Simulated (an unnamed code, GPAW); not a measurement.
# Polarisability and absorbance of two-dimensional VS2 (model structure), part 3 of 3

Aim: how much light one layer of VS2 (model structure) absorbs, and at which energies. The structure is a model built here, which may or may not match a known phase. The cell is first relaxed with the unnamed code.

GPAW 26.7.0; DFT, PBE, plane-wave PAW (GPAW data sets), scalar-relativistic, RPA, optical limit.

So far. Step 3 (Ground state): There are states at the Fermi level within the smearing, so the occupations stay smeared and the carriers get a Drude term.

**5. Dielectric function, RPA (continued)**

Some rows of df_x.csv (energy; Re and Im without local fields; Re and Im with them):

```text
0.000000, 564.583398, -0.000000, 564.354201, -0.000000
0.460735, -6.542666, 15.892784, -6.800059, 15.889001
0.943989, 2.721264, 16.441937, 2.613956, 16.342377
1.451455, -3.610316, 6.822820, -3.821945, 6.878935
1.984998, 0.340205, 2.967240, 0.040125, 2.973970
2.546682, 1.977581, 3.559005, 1.653483, 3.467549
3.138794, 1.903751, 3.229304, 1.596537, 3.077227
3.763875, 2.662881, 5.578917, 2.289266, 5.090515
4.424758, -0.496483, 4.527412, -0.469292, 4.209874
5.124608, -1.648839, 3.949700, -1.467529, 3.989686
5.866977, -1.661481, 2.108875, -1.805267, 2.170954
6.655862, -0.588464, 1.302772, -0.784542, 1.252205
7.495775, 0.014322, 0.812630, -0.187681, 0.783109
8.391833, 0.621523, 1.512046, 0.237241, 1.448181
9.349861, 0.334227, 2.011945, -0.018895, 1.694061
10.376517, 0.007582, 2.369035, -0.268627, 1.768345
11.479449, -1.284497, 1.878389, -1.084351, 1.403892
12.667487, -0.983828, 1.260494, -0.742600, 0.812358
13.950874, -1.168729, 1.029196, -0.690206, 0.827627
15.341572, -1.108294, 0.560569, -0.646438, 0.621847
16.853625, -0.848017, 0.347123, -0.522893, 0.432820
```

The absorbance of the free sheet, E ∥ x by photon energy; read off at these points:

```
photon energy (eV)  absorbance of the free sheet, E ∥ x (%)
              0.50                                     4.49
              1.00                                     9.77
              1.50                                     5.48
              2.00                                     3.67
              2.50                                     5.03
              3.00                                     6.00
              3.50                                     8.38
              4.00                                     13.2
              4.07                                     13.4
              4.50                                     10.8
              5.00                                     11.5
              5.08                                     11.6
              5.50                                     8.99
              6.00                                     6.36
              6.50                                     4.79
              7.00                                     4.78
              7.50                                     3.61
              8.00                                     5.26
              8.50                                     7.32
              9.00                                     8.89
              9.50                                     9.05
             10.00                                    10.00
             10.50                                     10.8
             10.88                                     12.0
             11.00                                     11.8
             11.50                                     9.08
             12.00                                     7.58
             12.50                                     6.78
             13.00                                     6.64
             13.43                                     7.32
             13.50                                     7.23
             14.00                                     6.88
             14.50                                     6.44
             15.00                                     5.27
             15.50                                     5.38
             16.00                                     4.80
             16.50                                     4.25
             17.00                                     4.43
             17.50                                     5.12
```

The Im polarisability per area has structure finer than the step of the table below, so its rows give means over 1 eV, whole bins alone (the curve runs from 0.305 to 17.7 eV). Peaks (eV: height): E ∥ x 1.0: 17.1, 4.0: 6.02; E ∥ z 7.0: 0.105, 8.0: 0.105, 11.0: 0.140, 13.9: 0.201.

The Im polarisability per area by photon energy; means over each step:

```
photon energy (eV)  E ∥ x (Å)  E ∥ z (Å)
                 1       12.9    0.00268
                 2       3.47    0.00305
                 3       3.39    0.00761
                 4       5.05    0.00801
                 5       3.84    0.00969
                 6       1.86     0.0193
                 7       1.05     0.0668
                 8       1.11     0.0863
                 9       1.57     0.0770
                10       1.77     0.0570
                11       1.76      0.111
                12       1.06      0.114
                13      0.875      0.174
                14      0.820      0.183
                15      0.621      0.161
                16      0.493      0.202
                17      0.439      0.282
```

The Re polarisability per area by photon energy:

```
photon energy (eV)  E ∥ x (Å)  E ∥ z (Å)
                 1      0.326      0.357
                 2      0.130      0.361
                 3       1.53      0.366
                 4      0.865      0.373
                 5      -1.00      0.389
                 6      -1.75      0.411
                 7     -0.743      0.439
                 8      0.294      0.411
                 9      0.331      0.396
                10     -0.269      0.429
                11     -0.855      0.439
                12     -0.846      0.485
                13     -0.598      0.468
                14     -0.696      0.440
                15     -0.681      0.503
                16     -0.633      0.541
                17     -0.506      0.569
```

**6. Results**

```json
{
  "strongest absorbance peak": "4.07 eV",
  "peak absorbance": "13.4 %"
}
```

In words: At this level (PBE, RPA) the VS2 sheet is metallic or nearly so and absorbs 4.0 % of green light at normal incidence. In the base run the highest peak of the absorbance, the carriers’ rise at the lowest energies apart, is 13.4 % of normally incident light, at 4.07 eV (E ∥ x, up to 18 eV). The carriers' damping of 0.1 eV is typed, not computed; it shapes the response at the lowest energies. The magnetic state comes from one start and need not be the lowest. The sum runs over mesh points, so small or evenly spaced maxima can still be ripples of the mesh. The curves end at 18 eV, about where the summed bands run out. GPAW gives the polarisability directly, with the Coulomb interaction cut off across the sheet. In this version of GPAW the matrix elements of the optical limit are incomplete, which can lower ε − 1 by up to a tenth where first-row anions or d states rule, and shift it by more in d metals. GPAW's carrier term has the form −ωp²/(ω + i·rate)², which damps like twice the rate and fails at low energy, so the curves leave the lowest energies out.

Measured cost of this study's runs, whether or not they are used above (VS2, 3 atoms), all on 1 thread of Arm Neoverse V1, shared host:

| program | run | level | k-mesh | cutoff | local-field cutoff | wall time |
| --- | --- | --- | --- | --- | --- | --- |
| unnamed code | cell relaxation | PBE, spin-polarised | 8×8×1 | 420 eV | – | 35 s |

Each time is that of one step. Some steps read the files of earlier runs, which need not all be listed here.

[Machine, clock and banner lines and Python warnings are left out of the logs.]

[Logs are printed without paths, hosts, clocks, repeated set-up lines and the standing remarks that a program may print on its own settings, such as how far it seeks lower states.]

[Hosts, paths, dates, database ids (printed as entryN), source tags and the programs' standing remarks are cut or masked in the printed files.]
